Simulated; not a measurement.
# HfS2 (P-3m1): thermal expansion from first principles

Wanted: α(T), C_P(T) and B(T) of HfS2 in the quasi-harmonic approximation. The starting cell is a computed one from a database.

Method: DFT LDA, scalar-relativistic, plane waves, PAW; PAW set soft_1.

This is a report of a sequence of runs, with most program output left out.

## 1. The structure

Symmetry: P-3m1, No. 164, trigonal system. The conventional cell has a = 3.640 Å, b = 3.640 Å, c = 6.056 Å, α = 90.00°, β = 90.00°, γ = 120.00°. Hf has 6 S at 2.54 Å nearest. Nearest to S lie 3 Hf at 2.54 Å. Farther neighbours and most contacts between anions are not listed.

## 2. A first coarse run

A cheap single point shows whether the cell is a metal or an insulator and how far it is from rest; that sets the k-mesh and the occupations of what follows.

Input file input.yaml:

```yaml
crystal:
  lattice:
    - [3.63966418, 0.0, 0.0]
    - [-1.81983209, 3.1520416411, 0.0]
    - [0.0, 0.0, 6.05556247]
  atoms:
    - { symbol: Hf, position: [0.0, 0.0, 0.0] }
    - { symbol: S, position: [0.66666667, 0.33333333, 0.76395205] }
    - { symbol: S, position: [0.33333333, 0.66666667, 0.23604795] }
kpoints:
  mp_grid: { grid: [6, 6, 4] }
hamiltonian:
  xc: lda
  pseudopotentials: { kind: paw, paw: { folder: soft_1 }, xc_functional: pbe }
scf:
  occupations: { method: gaussian, width: 0.1 }
  lower_state_search: "off"
output:
  forces: true
  stress: true
  eigenvalues: true
```

On the command line:

```bash
dft run input.yaml --threads 18 --pin off --max-ram 92160MiB --backend cuda --events-out ev --progress --plain --runs-dir out --max-vram 78GiB
```

Run time: 1.1 s. Hardware: 1 × NVIDIA GB200 with 18 threads of Arm Neoverse V2, shared host; peak memory 1.1 GiB.

A gap read on the k-mesh alone can miss the band edges.

Numbers from this step:

```yaml
pressure: -3.853 GPa
gap_on_the_k_mesh: 1.040 eV
volume_per_atom: 23.16 Å³/atom
```

Force by atom:

| atom | x (eV/Å) | y (eV/Å) | z (eV/Å) | size |
| --- | --- | --- | --- | --- |
| Hf1 | 0.000 | 0.000 | 0.000 | 0.000 |
| S2 | 0.000 | 0.000 | 0.219 | 0.219 |
| S3 | 0.000 | 0.000 | -0.219 | 0.219 |

The start is under -3.9 GPa at this level and looks like an insulator or semiconductor on this mesh.

## 3. Relaxation

Phonons are second derivatives about a minimum, so cell and atoms are relaxed first, inside the symmetry of the start.

input.yaml, the sections that differ from step 2:

```yaml
kpoints:
  mp_grid: { grid: [9, 9, 6] }
scf:
  occupations: { method: gaussian, width: 0.02 }
  lower_state_search: "off"
relax:
  adjacent_minimum: "off"
  f_tol: 0.005
  max_steps: 80
  cell: { stress_tol: 0.05 }
# crystal, hamiltonian, output: as in step 2
```

Wall time 10 s (1 × NVIDIA GB200 with 18 threads); peak memory 1.1 GiB.

The steps of the relaxation:

| step | energy less that of the first step (eV) | largest force component (eV/Å) | pressure (GPa) | volume (Å³) |
| --- | --- | --- | --- | --- |
| 1 | 0.0000 | 0.2098 | -3.93 | 69.47 |
| 2 | -0.0314 | 0.0498 | 2.04 | 61.42 |
| 3 | -0.0649 | 0.0266 | -0.32 | 63.40 |
| 4 | -0.0669 | 0.0663 | 0.17 | 62.95 |
| 5 | -0.0685 | 0.0090 | 0.03 | 62.03 |
| 6 | -0.0685 | 0.0004 | -0.01 | 62.29 |
| 7* | -0.0670 | 0.0005 | -0.02 | 62.29 |

Relaxation steps marked * repeat the geometry before them on a plane-wave basis chosen anew for their cell, so energy and pressure can jump there.

Forces are held to the 12 operations that the run works with; a distortion that breaks them can't arise in this run.

| conventional cell, symmetrised | before | after | change |
| --- | --- | --- | --- |
| a (Å) | 3.640 | 3.557 | -2.3 % |
| b (Å) | 3.640 | 3.557 | -2.3 % |
| c (Å) | 6.056 | 5.685 | -6.1 % |
| volume (Å³/atom) | 23.16 | 20.76 | -10.3 % |

The atoms that moved most (Å, as changes of fractional coordinates times the final cell):

| atom | dx | dy | dz | length |
| --- | --- | --- | --- | --- |
| S2 | 0.000 | 0.000 | -0.104 | 0.104 |
| S3 | 0.000 | 0.000 | 0.104 | 0.104 |

Final coordinates:

```
Hf S
1.0
     3.55692    0.00000    0.00000
    -1.77846    3.08038    0.00000
     0.00000    0.00000    5.68527
Hf S
1 2
Direct
  0.00000 0.00000 0.00000
  0.66667 0.33333 0.74569
  0.33333 0.66667 0.25431
```

This step gave:

* pressure: -0.02397 GPa
* gap on the k-mesh: 0.6214 eV
* volume per atom: 20.76 Å³/atom

The relaxation ends with a largest force component of 4.7e-4 eV/Å and a pressure of -0.02 GPa.

## 4. A second relaxation

The relaxation is run once more from where the first one ended, as the script does after a large change of volume or of the gap, with mesh and occupations reviewed.

input.yaml, the sections that differ from step 3:

```yaml
crystal:
  lattice:
    - [3.5569216026, 0.0, 0.0]
    - [-1.7784608013, 3.0803844672, 0.0]
    - [0.0, 0.0, 5.6852684718]
  atoms:
    - { symbol: Hf, position: [0.0, 0.0, 0.0] }
    - { symbol: S, position: [0.6666666667, 0.3333333333, 0.7456948486] }
    - { symbol: S, position: [0.3333333333, 0.6666666667, 0.2543051514] }
# kpoints, hamiltonian, scf, output, relax: as in step 3
```

Elapsed: 3.7 s, on 1 × NVIDIA GB200 with 18 threads; peak memory 1.1 GiB; 7.5 s of CPU time.

Little changed from the start: no atom moved by 0.005 Å and no cell edge by 0.1 %.

## 5. Relaxing to small residual forces and stress

The relaxation is repeated with tighter thresholds on force and stress, since phonons are sensitive to what is left; a change of mesh or smearing in the input moves the cell too.

input.yaml: that of step 4 with these lines changed.

```diff
@@ -15,3 +15,3 @@
 scf:
-  occupations: { method: gaussian, width: 0.02 }
+  occupations: { method: fixed }
   lower_state_search: "off"
@@ -23,4 +23,4 @@
   adjacent_minimum: "off"
-  f_tol: 0.005
-  max_steps: 80
-  cell: { stress_tol: 0.05 }
+  f_tol: 0.001
+  max_steps: 60
+  cell: { stress_tol: 0.01 }
```

Wall time 5 s (1 × NVIDIA GB200 with 18 threads); peak memory 1.1 GiB; 10 s of CPU time.

Little changed from the start: no atom moved by 0.005 Å and no cell edge by 0.1 %.

This step gave:

| Quantity | Value |
| --- | --- |
| pressure | 0.004849 GPa |
| gap on the k-mesh | 0.6151 eV |
| volume per atom | 20.74 Å³/atom |

The residual pressure is 0.0048 GPa, small enough for phonons.

## 6. Phonons on strained cells

Thermal expansion follows from how the free energy of the vibrations (and of the electrons in a metal) changes with strain, so the program makes strained cells, their phonons and a fit in one run.

input.yaml, the sections that differ from step 5:

```yaml
crystal:
  lattice:
    - [3.5566268362, 0.0, 0.0]
    - [-1.7783134181, 3.0801291919, 0.0]
    - [0.0, 0.0, 5.6802151415]
  atoms:
    - { symbol: Hf, position: [0.0, 0.0, 0.0] }
    - { symbol: S, position: [0.6666666667, 0.3333333333, 0.7454723237] }
    - { symbol: S, position: [0.3333333333, 0.6666666667, 0.2545276763] }
output:
  eigenvalues: true
phonons:
  method: dfpt
  qmesh: [3, 3, 2]
  temperatures: { t_max: 800.0, t_step: 50 }
  thermal_expansion: {}
# kpoints, hamiltonian, scf: as in step 5
# relax: removed
```

The job ended after 3.5 min (1 × NVIDIA GB200 with 18 threads; peak memory 4.1 GiB).

Numbers from this step:

```
pressure                                         : -0.001189 GPa
gap on the k-mesh                                : 0.6154 eV
volume expansion coefficient at 298 K            : 38.79 1e-6/K
C_P at 298 K                                     : 22.77 J/mol-atom/K
entropy at 298 K                                 : 30.06 J/mol-atom/K
isothermal bulk modulus at 298 K                 : 30.77 GPa
Grüneisen parameter at 298 K                     : 0.6685
volume at 298 K                                  : 21.01 Å³/atom
principal linear expansion coefficients at 298 K : 9.781, 9.781, 19.23 1e-6/K
```

Strained cells of the study; zero-point energy where phonons were solved; the pressures are stresses at a fixed cutoff and can carry an offset from the finite basis. Expansion cells, by row:

| cell | \|a\| (Å) | \|b\| (Å) | \|c\| (Å) | V (Å³/atom) | E - E_lowest (meV/atom) | pressure, compression positive (GPa) | gap (eV) | zero-point energy (meV/atom) |
| --- | --- | --- | --- | --- | --- | --- | --- | --- |
| 1 | 3.557 | 3.557 | 5.68 | 20.74 | 0 | -0.02 | 0.6154 | - |
| 2 | 3.585 | 3.585 | 5.726 | 21.24 | 1.745 | -1.107 | 0.7313 | - |
| 3 | 3.528 | 3.528 | 5.635 | 20.25 | 1.809 | 1.192 | 0.4938 | - |
| 4 | 3.539 | 3.539 | 5.736 | 20.74 | 0.743 | 0.41 | 0.6382 | - |
| 5 | 3.574 | 3.574 | 5.625 | 20.74 | 0.741 | -0.417 | 0.5958 | - |
| 6 | 3.557 | 3.557 | 5.682 | 20.75 | 0 | -0.03 | 0.6178 | 39.39 |
| 7 | 3.575 | 3.575 | 5.711 | 21.06 | 0.709 | -0.723 | 0.691 | 38.99 |
| 8 | 3.548 | 3.548 | 5.71 | 20.75 | 0.193 | 0.181 | 0.6289 | 39.49 |
| 9 | 3.567 | 3.567 | 5.726 | 21.03 | 0.421 | -0.521 | 0.6907 | 39.1 |
| 10 | 3.578 | 3.578 | 5.769 | 21.32 | 1.586 | -0.969 | 0.7619 | 38.83 |
| 11 | 3.588 | 3.588 | 5.813 | 21.61 | 3.43 | -1.379 | 0.826 | 38.56 |
| 12 | 3.599 | 3.599 | 5.858 | 21.9 | 5.896 | -1.754 | 0.8781 | 38.31 |
| 13 | 3.591 | 3.591 | 5.753 | 21.42 | 2.752 | -1.356 | 0.7733 | 38.6 |
| 14 | 3.585 | 3.585 | 5.875 | 21.8 | 4.5 | -1.373 | 0.8631 | 38.54 |
| 15 | 3.521 | 3.521 | 5.626 | 20.14 | 2.807 | 1.505 | 0.4649 | - |
| 16 | 3.539 | 3.539 | 5.654 | 20.44 | 0.682 | 0.711 | 0.5425 | - |
| 17 | 3.615 | 3.615 | 5.929 | 22.37 | 10.97 | -2.288 | 0.9591 | - |
| 18 | 3.551 | 3.551 | 5.803 | 21.12 | 1.181 | -0.168 | 0.7399 | - |
| 19 | 3.604 | 3.604 | 5.736 | 21.51 | 4.546 | -1.734 | 0.7852 | - |

Quasi-harmonic; a, b, c are the run's own cell vectors. Expansion, by row:

| T (K) | a (Å) | b (Å) | c (Å) | alpha (deg) | beta (deg) | gamma (deg) | cell volume (Å³/cell) | alpha_a (1e-6/K) | alpha_b (1e-6/K) | alpha_c (1e-6/K) | alpha_V (1e-6/K) | C_P (J/mol-atom/K) | C_V (J/mol-atom/K) | S (J/mol-atom/K) | B_T (GPa) | B_S (GPa) | Grueneisen | extrapolation | fit error (1e-6/K) |
| --- | --- | --- | --- | --- | --- | --- | --- | --- | --- | --- | --- | --- | --- | --- | --- | --- | --- | --- | --- |
| 0 | 3.562 | 3.562 | 5.69 | 90 | 90 | 120 | 62.5 | 0 | 0 | 0 | 0 | 0 | 0 | 0 | 32.69 | 32.69 | - | 0 | 0 |
| 50 | 3.562 | 3.562 | 5.691 | 90 | 90 | 120 | 62.53 | 3.02 | 3.02 | 11.93 | 17.97 | 5.734 | 5.728 | 3.705 | 32.52 | 32.56 | 1.281 | 0 | 0.14 |
| 100 | 3.563 | 3.563 | 5.695 | 90 | 90 | 120 | 62.6 | 5.92 | 5.92 | 15.37 | 27.22 | 12.65 | 12.62 | 9.823 | 32.2 | 32.28 | 0.873 | 0 | 0.2 |
| 150 | 3.564 | 3.564 | 5.7 | 90 | 90 | 120 | 62.7 | 7.76 | 7.76 | 17.3 | 32.82 | 17.54 | 17.47 | 15.97 | 31.85 | 31.97 | 0.753 | 0 | 0.25 |
| 200 | 3.565 | 3.565 | 5.705 | 90 | 90 | 120 | 62.81 | 8.79 | 8.79 | 18.34 | 35.91 | 20.27 | 20.17 | 21.42 | 31.49 | 31.65 | 0.707 | 0 | 0.29 |
| 250 | 3.567 | 3.567 | 5.711 | 90 | 90 | 120 | 62.92 | 9.4 | 9.4 | 18.91 | 37.7 | 21.84 | 21.7 | 26.13 | 31.12 | 31.32 | 0.683 | 0 | 0.32 |
| 298.1 | 3.569 | 3.569 | 5.716 | 90 | 90 | 120 | 63.04 | 9.78 | 9.78 | 19.23 | 38.79 | 22.77 | 22.59 | 30.06 | 30.77 | 31.01 | 0.668 | 0 | 0.36 |
| 300 | 3.569 | 3.569 | 5.716 | 90 | 90 | 120 | 63.04 | 9.79 | 9.79 | 19.24 | 38.83 | 22.8 | 22.62 | 30.2 | 30.75 | 30.99 | 0.668 | 0 | 0.36 |
| 350 | 3.57 | 3.57 | 5.722 | 90 | 90 | 120 | 63.17 | 10.08 | 10.08 | 19.43 | 39.59 | 23.43 | 23.21 | 33.77 | 30.39 | 30.67 | 0.657 | 0 | 0.4 |
| 400 | 3.572 | 3.572 | 5.727 | 90 | 90 | 120 | 63.29 | 10.29 | 10.29 | 19.55 | 40.13 | 23.86 | 23.62 | 36.93 | 30.03 | 30.35 | 0.648 | 0 | 0.43 |
| 450 | 3.574 | 3.574 | 5.733 | 90 | 90 | 120 | 63.42 | 10.47 | 10.47 | 19.6 | 40.54 | 24.18 | 23.9 | 39.76 | 29.68 | 30.03 | 0.641 | 0 | 0.46 |
| 500 | 3.576 | 3.576 | 5.738 | 90 | 90 | 120 | 63.55 | 10.62 | 10.62 | 19.62 | 40.86 | 24.43 | 24.12 | 42.32 | 29.33 | 29.71 | 0.634 | 0 | 0.48 |
| 550 | 3.578 | 3.578 | 5.744 | 90 | 90 | 120 | 63.68 | 10.75 | 10.75 | 19.6 | 41.11 | 24.62 | 24.28 | 44.66 | 28.99 | 29.4 | 0.627 | 0 | 0.5 |
| 600 | 3.58 | 3.58 | 5.75 | 90 | 90 | 120 | 63.81 | 10.88 | 10.88 | 19.56 | 41.31 | 24.78 | 24.41 | 46.8 | 28.65 | 29.09 | 0.621 | 0 | 0.5 |
| 650 | 3.582 | 3.582 | 5.755 | 90 | 90 | 120 | 63.94 | 10.99 | 10.99 | 19.49 | 41.48 | 24.91 | 24.51 | 48.79 | 28.31 | 28.78 | 0.615 | 0 | 0.51 |
| 700 | 3.584 | 3.584 | 5.761 | 90 | 90 | 120 | 64.08 | 11.1 | 11.1 | 19.41 | 41.61 | 25.03 | 24.6 | 50.64 | 27.99 | 28.48 | 0.609 | 0 | 0.52 |
| 750 | 3.586 | 3.586 | 5.766 | 90 | 90 | 120 | 64.21 | 11.21 | 11.21 | 19.3 | 41.72 | 25.14 | 24.67 | 52.38 | 27.66 | 28.19 | 0.603 | 0 | 0.56 |
| 800 | 3.588 | 3.588 | 5.772 | 90 | 90 | 120 | 64.34 | 11.31 | 11.31 | 19.18 | 41.81 | 25.23 | 24.74 | 54 | 27.35 | 27.89 | 0.597 | 0 | 0.62 |

Table of expansion coefficient by temperature; values in 1e-6/K:

| temperature (K) | volume | principal 1 | principal 3 |
| --- | --- | --- | --- |
| 0 | 0 | 0 | 0 |
| 50 | 18.0 | 3.02 | 11.9 |
| 100 | 27.2 | 5.92 | 15.4 |
| 150 | 32.8 | 7.76 | 17.3 |
| 200 | 35.9 | 8.79 | 18.3 |
| 250 | 37.7 | 9.4 | 18.9 |
| 298 | 38.8 | 9.78 | 19.2 |
| 300 | 38.8 | 9.79 | 19.2 |
| 350 | 39.6 | 10.1 | 19.4 |
| 400 | 40.1 | 10.3 | 19.6 |
| 450 | 40.5 | 10.5 | 19.6 |
| 500 | 40.9 | 10.6 | 19.6 |
| 550 | 41.1 | 10.8 | 19.6 |
| 600 | 41.3 | 10.9 | 19.6 |
| 650 | 41.5 | 11.0 | 19.5 |
| 700 | 41.6 | 11.1 | 19.4 |
| 750 | 41.7 | 11.2 | 19.3 |
| 800 | 41.8 | 11.3 | 19.2 |

At 298 K the volume expansion is 38.8 × 10⁻⁶/K and B_T is 30.8 GPa. The program raised the cutoff to 487.2 eV by itself: with no cutoff typed, the study takes about 1.16 times the default for its relaxations and scales it with the volume for the phonons.

## 7. Results

```json
{"settings of these figures": "LDA, 487.2 eV, k 9×9×6, q 3×3×2", "volume expansion coefficient at 298 K": "38.79 1e-6/K", "C_P at 298 K": "22.77 J/mol-atom/K", "entropy at 298 K": "30.06 J/mol-atom/K", "isothermal bulk modulus at 298 K": "30.77 GPa", "Grüneisen parameter at 298 K": "0.6685", "volume at 298 K": "21.01 Å³/atom", "principal linear expansion coefficients at 298 K": "9.781, 9.781, 19.23 1e-6/K"}
```

Near room temperature HfS2 expands by 38.8 × 10⁻⁶/K in volume by LDA, with C_P = 22.8 J/(mol K) per mole of atoms and B_T = 30.8 GPa. The expansion is anisotropic: the principal values at 298 K run from 9.78 to 19.2 × 10⁻⁶/K. C_P at room temperature is 91 % of the classical 3R an atom, so the stiffest modes are still partly frozen out. The interpolation has no quadrupole term, so branches near the zone centre are less sure, since this crystal has sites that are not centres of inversion. The PAW files were made for PBE and are used here under another functional, for which the program regenerates the frozen cores.

[Logs are printed without paths, hosts, clocks, repeated set-up lines and the standing remarks that a program may print on its own settings, such as how far it seeks lower states.]

[Hosts, paths, dates, database ids (printed as entryN), source tags and the programs' standing remarks are cut or masked in the printed files.]

[A step with changed settings may run another functional than the one named; its input shows which.]
